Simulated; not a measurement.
# BN (F-43m): modes against biaxial strain in the (111) plane

Aim: how do the optical modes of BN (F-43m) shift and split under this strain?

Program: an electronic-structure code. Level of theory: DFT PBE, scalar-relativistic, plane waves, PAW; PAW set soft_1. Results are calculated unless marked as measured.

### 1. Starting point

Symmetry: F-43m, No. 216, cubic system. Conventional cell: a = 3.626 Å, b = 3.626 Å, c = 3.626 Å, α = 90.00°, β = 90.00°, γ = 90.00°. B has 4 N at 1.57 Å nearest. N has 4 B at 1.57 Å nearest. Farther neighbours and most contacts between anions are not listed.

As a file:

```cif
data_structure
_symmetry_space_group_name_H-M 'P 1'
_symmetry_Int_Tables_number 1
_cell_length_a 2.5640
_cell_length_b 2.5640
_cell_length_c 2.5640
_cell_angle_alpha 60.000
_cell_angle_beta 60.000
_cell_angle_gamma 60.000
_cell_volume 11.92
loop_
_atom_site_label
_atom_site_type_symbol
_atom_site_fract_x
_atom_site_fract_y
_atom_site_fract_z
_atom_site_occupancy
B1 B 0.00000 0.00000 0.00000 1
N2 N 0.25000 0.25000 0.25000 1
```

### 2. Relaxation

Harmonic phonons are second derivatives at a point where the forces vanish, and they are wanted at zero stress, so atoms and cell are relaxed first.

The input, input.yaml:

```yaml
crystal:
  lattice:
    - [0.0, 1.813001, 1.813001]
    - [1.813001, 0.0, 1.813001]
    - [1.813001, 1.813001, 0.0]
  atoms:
    - { symbol: B, position: [0.0, 0.0, 0.0] }
    - { symbol: "N", position: [0.25, 0.25, 0.25] }
kpoints:
  mp_grid: { grid: [12, 12, 12] }
hamiltonian:
  xc: pbe
  pseudopotentials: { kind: paw, paw: { folder: soft_1 } }
scf:
  occupations: { method: gaussian, width: 0.02 }
output:
  forces: true
  stress: true
  eigenvalues: true
  write_density: true
  write_potential: true
  elf: true
  volumetric_format: npy
relax:
  adjacent_minimum: "off"
  f_tol: 0.005
  max_steps: 80
  cell: { stress_tol: 0.05 }
```

On the command line:

```console
$ dft run input.yaml --threads 4 --pin off --max-ram 10240MiB --backend cpu --events-out ev --progress --plain --runs-dir out
```

Numbers of over 12 decimals in the logs are rounded to 6 here.

The program printed:

```text
Engine: dft, x86_64-unknown-linux-gnu
Pseudopotentials: kind: paw
Pseudopotential: B, paw, valence charge 3, recommended cutoff 420 eV (normal), soft_1/B.paw
Pseudopotential: N, paw, valence charge 5, recommended cutoff 420 eV (normal), soft_1/N.paw
Functional definition: PBE
  parameter kappa = 0.804
  parameter beta = 0.066725
  exchange = pbe_x(kappa = kappa, mu = beta*pi^2/3)
  correlation = pbe_c(beta = beta)
Crystal: 2 atoms, lattice volume = 11.919 Å³
Basis set: ecut = 420 eV, 259 PW (Γ), exchange–correlation on 36×36×36 points (8 copies of the dense FFT grid, shifted against one another)
Bands: 8, of which v1, the nominal top of the filled ones, is band 4 counted from 1 (3 counted from 0)
Symmetry: 24 space group operations
Space group: F-43m (ITA 216), of the structure as read, at distance tolerance 2.3e-5 Å
k-points: 72 of 1728 (time reversal used)
Non-local potential: B, projectors of the file, l = 0: 2, l = 1: 2, l = 2: 1
Non-local potential: N, projectors of the file, l = 0: 2, l = 1: 2, l = 2: 1
PAW form: soft (Blöchl's): semilocal exchange-correlation on the pseudo side does not see the compensation charge
PAW one-centre angular grid: B, 110 points (default); XC on 64 Gauss nodes
PAW one-centre angular grid: N, 110 points (default); XC on 64 Gauss nodes
Initial density: superposition of atomic densities (chi_scale 0.1, normalization cell, long waves kept (reshape's long-wave potential 0.00 eV rms))
Initial wavefunctions: pseudopotential atomic-orbital guess
Functional: x = pbe(κ = 0.804, μ = 0.219515), c = pbe(β = 0.066725)
SCF iter   1: F=—  HF=-542.918902 eV  |F-HF|=—  |Δ(HF+E_count)|=         —  Δρ=1.43e-1  dr2=2.00e0  ethr=3.10e-3  ⟨swp⟩=4.6  Hψ=3690  notcnv=0
preconditioner: auto → none  [insulator: Δε(μ)=5.710 eV  Ē_g=20.190 eV  σ=0.020 eV  W_gap=1.00  n_scr=0 (ndim 8)  ℏωp=30.4 eV  f_vac=0.000  D(μ)=0.00/eV (n_scr^D=0)  ε∞_Penn≈3.3]
SCF iter   2: F=—  HF=-542.334845 eV  |F-HF|=—  |Δ(HF+E_count)|=   5.84e-1  Δρ=6.39e-2  dr2=2.66e-1  ethr=3.10e-3  ⟨swp⟩=2.0  Hψ=1710  notcnv=0
SCF iter   3: F=—  HF=-542.283183 eV  |F-HF|=—  |Δ(HF+E_count)|=   5.17e-2  Δρ=2.32e-2  dr2=3.82e-2  ethr=3.10e-3  ⟨swp⟩=3.0  Hψ=1069  notcnv=0
SCF iter   4: F=—  HF=-542.279910 eV  |F-HF|=—  |Δ(HF+E_count)|=   3.27e-3  Δρ=2.95e-3  dr2=3.70e-4  ethr=4.78e-4  ⟨swp⟩=3.0  Hψ=1152  notcnv=0
SCF iter   5: F=—  HF=-542.280051 eV  |F-HF|=—  |Δ(HF+E_count)|=   1.41e-4  Δρ=2.82e-4  dr2=4.61e-6  ethr=4.62e-6  ⟨swp⟩=3.0  Hψ=1075  notcnv=0
SCF iter   6: F=—  HF=-542.280051 eV  |F-HF|=—  |Δ(HF+E_count)|=   3.86e-7  Δρ=1.93e-5  dr2=1.10e-8  ethr=1.25e-9  ⟨swp⟩=6.7  Hψ=4030  notcnv=0
SCF iter   7: F=-542.280051 eV  HF=-542.280051 eV  |F-HF|=2.41e-10  |Δ(HF+E_count)|=   2.25e-8  Δρ=2.08e-6  dr2=4.50e-10  ethr=1.37e-10  ⟨swp⟩=4.2  Hψ=2596  notcnv=0
SCF 1 converged in 7 iterations: F = -542.280051 eV  dr2 = 4.50e-10
  greatest PAW one-centre occupation: 0.788 electrons in one spin orbital (limit 2), on the N atom at site 1 (counted from 0), in its partial waves of l = 0
relax step   1: F+E_penalty+E_count = -542.28005131 eV  Δ(F+E_penalty+E_count) = +0.000e0 eV  max|allowed force component| = 3.099e-16 eV/Å  Δτ_max = 0.0000 Å  P = -0.596 GPa  Ω = 11.919 Å³  (7 SCF iters, dr2 threshold 1.00e-7 eV, accepted)
Crystal: 2 atoms, lattice volume = 11.908 Å³
Initial density: handed on by an earlier stage of this run
Initial wavefunctions: those handed on with the density
iter 1 solved again at ethr=6.53e-8 eV; its pass at ethr=3.10e-3 eV (dr2=5.22e-6 eV) is discarded
SCF iter   1: F=—  HF=-542.280123 eV  |F-HF|=—  |Δ(HF+E_count)|=         —  Δρ=2.21e-4  dr2=5.08e-6  ethr=6.53e-8  ⟨swp⟩=1.0  Hψ=3974  notcnv=0
preconditioner: auto → none  [insulator: Δε(μ)=4.459 eV  Ē_g=19.892 eV  σ=0.020 eV  W_gap=1.00  n_scr=0 (ndim 8)  ℏωp=30.4 eV  f_vac=0.000  D(μ)=0.00/eV (n_scr^D=0)  ε∞_Penn≈3.3]
SCF iter   2: F=—  HF=-542.280122 eV  |F-HF|=—  |Δ(HF+E_count)|=   4.39e-7  Δρ=8.38e-5  dr2=6.50e-7  ethr=6.35e-8  ⟨swp⟩=2.4  Hψ=863  notcnv=0
SCF iter   3: F=-542.280122 eV  HF=-542.280122 eV  |F-HF|=1.82e-8  |Δ(HF+E_count)|=   1.15e-7  Δρ=2.90e-5  dr2=9.09e-8  ethr=2.50e-9  ⟨swp⟩=8.6  Hψ=3808  notcnv=0
SCF 2 converged in 3 iterations: F = -542.280122 eV  dr2 = 9.09e-8
relax step   2: F+E_penalty+E_count = -542.28012208 eV  Δ(F+E_penalty+E_count) = -7.077e-5 eV  max|allowed force component| = 1.342e-16 eV/Å  Δτ_max = 0.0000 Å  P = -0.252 GPa  Ω = 11.908 Å³  energy of the carried Pulay correction = +4.200e-5 eV  (3 SCF iters, dr2 threshold 2.00e-7 eV, accepted)
Crystal: 2 atoms, lattice volume = 11.900 Å³
iter 1 solved again at ethr=4.75e-8 eV; its pass at ethr=3.10e-3 eV (dr2=3.80e-6 eV) is discarded
SCF iter   1: F=—  HF=-542.280159 eV  |F-HF|=—  |Δ(HF+E_count)|=         —  Δρ=1.87e-4  dr2=3.71e-6  ethr=4.75e-8  ⟨swp⟩=1.0  Hψ=3972  notcnv=0
preconditioner: auto → none  [insulator: Δε(μ)=4.459 eV  Ē_g=19.902 eV  σ=0.020 eV  W_gap=1.00  n_scr=0 (ndim 8)  ℏωp=30.4 eV  f_vac=0.000  D(μ)=0.00/eV (n_scr^D=0)  ε∞_Penn≈3.3]
SCF iter   2: F=—  HF=-542.280159 eV  |F-HF|=—  |Δ(HF+E_count)|=   1.46e-8  Δρ=7.41e-5  dr2=4.98e-7  ethr=4.64e-8  ⟨swp⟩=2.2  Hψ=869  notcnv=0
SCF iter   3: F=-542.280159 eV  HF=-542.280159 eV  |F-HF|=1.32e-8  |Δ(HF+E_count)|=   6.66e-8  Δρ=2.56e-5  dr2=7.10e-8  ethr=1.99e-9  ⟨swp⟩=8.3  Hψ=3721  notcnv=0
SCF 3 converged in 3 iterations: F = -542.280159 eV  dr2 = 7.10e-8
relax step   3: F+E_penalty+E_count = -542.28015906 eV  Δ(F+E_penalty+E_count) = -3.699e-5 eV  max|allowed force component| = 1.326e-16 eV/Å  Δτ_max = 0.0000 Å  P = +0.002 GPa  Ω = 11.900 Å³  energy of the carried Pulay correction = +7.282e-5 eV  (3 SCF iters, dr2 threshold 1.59e-7 eV, accepted)
Initial wavefunctions: pseudopotential atomic-orbital guess (no wavefunctions were taken with the density)
iter 1 solved again at ethr=5.97e-9 eV; its pass at ethr=3.10e-3 eV (dr2=4.78e-7 eV) is discarded
SCF iter   1: F=—  HF=-542.280072 eV  |F-HF|=—  |Δ(HF+E_count)|=         —  Δρ=2.91e-5  dr2=7.04e-8  ethr=5.97e-9  ⟨swp⟩=3.0  Hψ=5473  notcnv=0
preconditioner: auto → none  [insulator: Δε(μ)=4.458 eV  Ē_g=19.902 eV  σ=0.020 eV  W_gap=1.00  n_scr=0 (ndim 8)  ℏωp=30.4 eV  f_vac=0.000  D(μ)=0.00/eV (n_scr^D=0)  ε∞_Penn≈3.3]
SCF iter   2: F=—  HF=-542.280073 eV  |F-HF|=—  |Δ(HF+E_count)|=   8.71e-7  Δρ=1.45e-5  dr2=1.25e-8  ethr=8.80e-10  ⟨swp⟩=2.0  Hψ=786  notcnv=0
SCF iter   3: F=—  HF=-542.280073 eV  |F-HF|=—  |Δ(HF+E_count)|=   4.27e-9  Δρ=5.15e-6  dr2=2.63e-9  ethr=1.57e-10  ⟨swp⟩=2.0  Hψ=848  notcnv=0
SCF iter   4: F=—  HF=-542.280073 eV  |F-HF|=—  |Δ(HF+E_count)|=  2.20e-10  Δρ=7.54e-7  dr2=2.06e-11  ethr=3.29e-11  ⟨swp⟩=2.3  Hψ=880  notcnv=0
SCF iter   5: F=-542.280073 eV  HF=-542.280073 eV  |F-HF|=2.27e-13  |Δ(HF+E_count)|=  2.91e-11  Δρ=6.65e-8  dr2=1.86e-13  ethr=1.00e-12  ⟨swp⟩=5.0  Hψ=1948  notcnv=0
SCF 4 converged in 5 iterations: F = -542.280073 eV  dr2 = 1.86e-13
relax step   4: F+E_penalty+E_count = -542.28007326 eV  Δ(F+E_penalty+E_count) = +8.581e-5 eV  max|allowed force component| = 1.321e-16 eV/Å  Δτ_max = 0.0000 Å  P = -0.009 GPa  Ω = 11.900 Å³  stress off target by 8.92e-3 GPa  SCF on the basis re-selected at this cell (its energy is not comparable with the rows above)  (5 SCF iters)
basis re-selected at this cell: Δ(F+E_penalty+E_count) = +8.581e-5 eV, ΔP = -0.011 GPa vs the last step (what re-selecting the basis moved, of the pressure what is left beyond the Pulay correction that the steps carried, after the strain that the cell walked since its last selection, with what the two solves' SCF thresholds leave and, on support functions, any second-order correction that the steps lacked; it is no m [...]
SCF converged after 5 iterations
Free energy (F): -542.280073 eV
Harris-Foulkes:  -542.280073 eV  (|F-HF|=2.27e-13)
Internal energy: -542.280073 eV  (E = F + TS)
E sigma→0 (E₀):  -542.280073 eV
Fermi energy:    13.277999 eV
--- Per-component energies (eV) ---
  E_band       = 25.697232
  E_kinetic    = 183.194976
  E_local      = -159.620885  (includes V_loc(G=0)·N_el)
  E_nonlocal   = 42.146191
  E_hartree    = 49.222986
  E_xc         = -93.114796
  E_vxc        = -115.141477  (∫ρ·V_xc dr)
  E_paw        = -206.623366  (= ΣΔE_a)
  E_vpaw       = -23.328534  (= ΣTr[D̂ρ^β])
  E_aug_tail   = 0.000993  (compensation charges beyond the density's cutoff)
  E_ewald      = -357.486172
  E_smearing   = -0.000000  (= −TS)
  E_closure    = 0.000000  (closes the sum)
  Σ components = -542.280073   (vs F -542.280073, Δ=0.00e0)
--- Forces (eV/Å), atoms counted from 1 ---
  atom   1  B      0.00000000    -0.00000000    -0.00000000
  atom   2  N     -0.00000000    -0.00000000     0.00000000
  max |Σ_I F_I| component: 2.54e-16 eV/Å
--- Stress (GPa, compression-positive) ---
       -0.008919       0.000000       0.000000
       -0.000000      -0.008919       0.000000
        0.000000       0.000000      -0.008919
  P = ⅓ Tr σ = -0.0089 GPa (-0.089 kbar)
--- Band table (eV; the first three rows and the last of 72) ---
  k-point 0: bands = ["-9.0986", "11.0489", "11.0489", "11.0489", "19.8382", "19.8382", "19.8382", "21.2486"]
  k-point 1: bands = ["-8.9304", "10.1414", "10.8699", "10.8699", "20.0322", "20.1098", "20.1098", "21.8237"]
  k-point 2: bands = ["-8.4323", "8.0532", "10.4339", "10.4339", "20.3228", "20.7414", "20.7414", "23.1684"]
  k-point 71: bands = ["-3.2542", "3.4952", "4.1428", "4.5989", "20.6211", "24.2515", "25.5071", "25.5896"]
--- Relaxed structure (3 steps of the walk, 3 accepted, 1 SCFs on fresh bases) ---
  F+E_penalty+E_count = -542.28007326 eV   max|allowed force component| = 1.321e-16 eV/Å   (the final SCF, on the basis selected at the relaxed cell)
  cell:  # Å, volume = 11.8997 Å³
    - [0, 1.812043, 1.812043]
    - [1.812043, 0, 1.812043]
    - [1.812043, 1.812043, 0]
  atoms:
    - { symbol: B, position: [0, 0, 0] }
    - { symbol: N, position: [0.25, 0.25, 0.25] }
```

It took 5.7 s on 4 threads of Intel Xeon at 2.50GHz (Skylake/Cascade Lake), shared host; peak memory 0.31 GiB.

Little changed from the start: no atom moved by 0.005 Å and no cell edge by 0.1 %.

Numbers from this step:

```
pressure          : -0.008919 GPa
gap on the k-mesh : 4.458 eV
volume per atom   : 5.950 Å³
```

Electrostatic potential energy in the ac plane of a cell with a along [110], b along [-110] and c along [001] of the cube at fractional y = 0.000, with atoms of B and N within 0.2 Å of it. With pseudopotentials it is smooth inside the atoms' cores, unlike the true potential.

Ten even steps from '0' (-38 eV) to '9' (14 eV), each cell a mean:
```
14656621465662
67301676730167
98301699830169
99756899975689
99999999999999
99999999999999
89999998999999
46999854699985
13899511389951
```
Columns run along a (5.1 Å; values clipped at the 3rd and 97th percentile), rows up along c (3.6 Å), edges of the conventional cell, whose origin can differ from the input's. Atoms in or near the plane, at fractional coordinates: B at (0.50, 0.00), B at (0.00, 0.00), N at (0.75, 0.75), N at (0.25, 0.75).

ELF in the ac plane of a cell with a along [110], b along [-110] and c along [001] of the cube at fractional y = 0.000, with atoms of B and N within 0.2 Å of it. It is the smooth field of the valence electrons, not physical close to the nuclei.

Values, 9 rows by 14 columns, each cell a mean:
```
0.19 0.70 0.85 0.74 0.80 0.83 0.39 0.19 0.70 0.85 0.74 0.80 0.83 0.39
0.44 0.81 0.77 0.37 0.59 0.86 0.62 0.44 0.81 0.77 0.37 0.59 0.86 0.62
0.24 0.60 0.64 0.31 0.50 0.69 0.39 0.24 0.60 0.64 0.31 0.50 0.69 0.39
0.07 0.32 0.63 0.72 0.70 0.48 0.14 0.07 0.32 0.63 0.72 0.70 0.48 0.14
0.03 0.09 0.29 0.48 0.39 0.16 0.04 0.03 0.09 0.29 0.48 0.39 0.16 0.04
0.09 0.07 0.07 0.10 0.08 0.06 0.08 0.09 0.07 0.07 0.10 0.08 0.06 0.08
0.28 0.19 0.08 0.03 0.05 0.13 0.25 0.28 0.19 0.08 0.03 0.05 0.13 0.25
0.31 0.27 0.17 0.09 0.13 0.23 0.30 0.31 0.27 0.17 0.09 0.13 0.23 0.30
0.06 0.29 0.49 0.44 0.47 0.42 0.12 0.06 0.29 0.49 0.44 0.47 0.42 0.12
```
Columns run along a (5.1 Å), rows up along c (3.6 Å), edges of the conventional cell, whose origin can differ from the input's. Atoms in or near the plane, at fractional coordinates: B at (0.50, 0.00), B at (0.00, 0.00), N at (0.75, 0.75), N at (0.25, 0.75).

Valence density in the ac plane of a cell with a along [110], b along [-110] and c along [001] of the cube at fractional y = 0.000, with atoms of B and N within 0.2 Å of it. It is the smooth field of the valence electrons, not physical close to the nuclei.

Ten even steps from '_' (0.1 e/Å³) to '@' (3.4 e/Å³), each cell a mean:
```
..::--====--::..::--====--::
..--##@@@@==::..--##@@@@==::
__::**@@%%--____::**@@%%--__
____::++--..______::++--..__
______..____________..______
____________________________
____________________________
....________......________..
......__............__......
```
Columns run along a (5.1 Å), rows up along c (3.6 Å), edges of the conventional cell, whose origin can differ from the input's. Atoms in or near the plane, at fractional coordinates: B at (0.50, 0.00), B at (0.00, 0.00), N at (0.75, 0.75), N at (0.25, 0.75).

In this step the volume went from 5.96 to 5.95 Å³/atom.

### 3. Tight relaxation

Phonons need small forces and stress, so the relaxation is finished with tight tolerances on 12×12×12 k points.

input.yaml, the sections that differ from step 2:

```yaml
crystal:
  lattice:
    - [0.0, 1.8120428303, 1.8120428303]
    - [1.8120428303, 0.0, 1.8120428303]
    - [1.8120428303, 1.8120428303, 0.0]
  atoms:
    - { symbol: B, position: [0.0, 0.0, 0.0] }
    - { symbol: "N", position: [0.25, 0.25, 0.25] }
scf:
  occupations: { method: fixed }
output:
  forces: true
  stress: true
  eigenvalues: true
relax:
  adjacent_minimum: "off"
  f_tol: 0.001
  max_steps: 60
  cell: { stress_tol: 0.01 }
# kpoints, hamiltonian: as in step 2
```

The program printed:

```text
[...]
Crystal: 2 atoms, lattice volume = 11.900 Å³
Basis set: ecut = 420 eV, 259 PW (Γ), exchange–correlation on 36×36×36 points (8 copies of the dense FFT grid, shifted against one another)
Bands: 8, of which v1, the nominal top of the filled ones, is band 4 counted from 1 (3 counted from 0)
Symmetry: 24 space group operations
[...]
k-points: 72 of 1728 (time reversal used)
[...]
P = ⅓ Tr σ = -0.0089 GPa (-0.089 kbar)
--- Band table (eV; the first three rows and the last of 72) ---
[...]
--- Relaxed structure (1 steps of the walk, 1 accepted, 1 SCFs on fresh bases) ---
[...]
cell:  # Å, volume = 11.8997 Å³
    - [0.0, 1.8120428303, 1.8120428303]
    - [1.8120428303, 0.0, 1.8120428303]
    - [1.8120428303, 1.8120428303, 0.0]
  atoms:
    - { symbol: B, position: [0.0, 0.0, 0.0] }
    - { symbol: N, position: [0.250000, 0.250000, 0.250000] }
[key lines of the parts left out:]
SCF converged after 4 iterations
Free energy (F): -542.280073 eV
Fermi energy:    11.048871 eV
```

Wall time 2.9 s (4 threads); peak memory 0.3 GiB.

Little changed from the start: no atom moved by 0.005 Å and no cell edge by 0.1 %.

This step gave:

* pressure: -0.008916 GPa

The forces vanish by symmetry and the pressure is -0.009 GPa, within the tolerances set. The cell now holds 5.95 Å³/atom.

(Part 1 of 3 ends here.)

[Logs are printed without paths, hosts, clocks, repeated set-up lines and the standing remarks that a program may print on its own settings, such as how far it seeks lower states.]

[Hosts, paths, dates, database ids (printed as entryN), source tags and the programs' standing remarks are cut or masked in the printed files.]
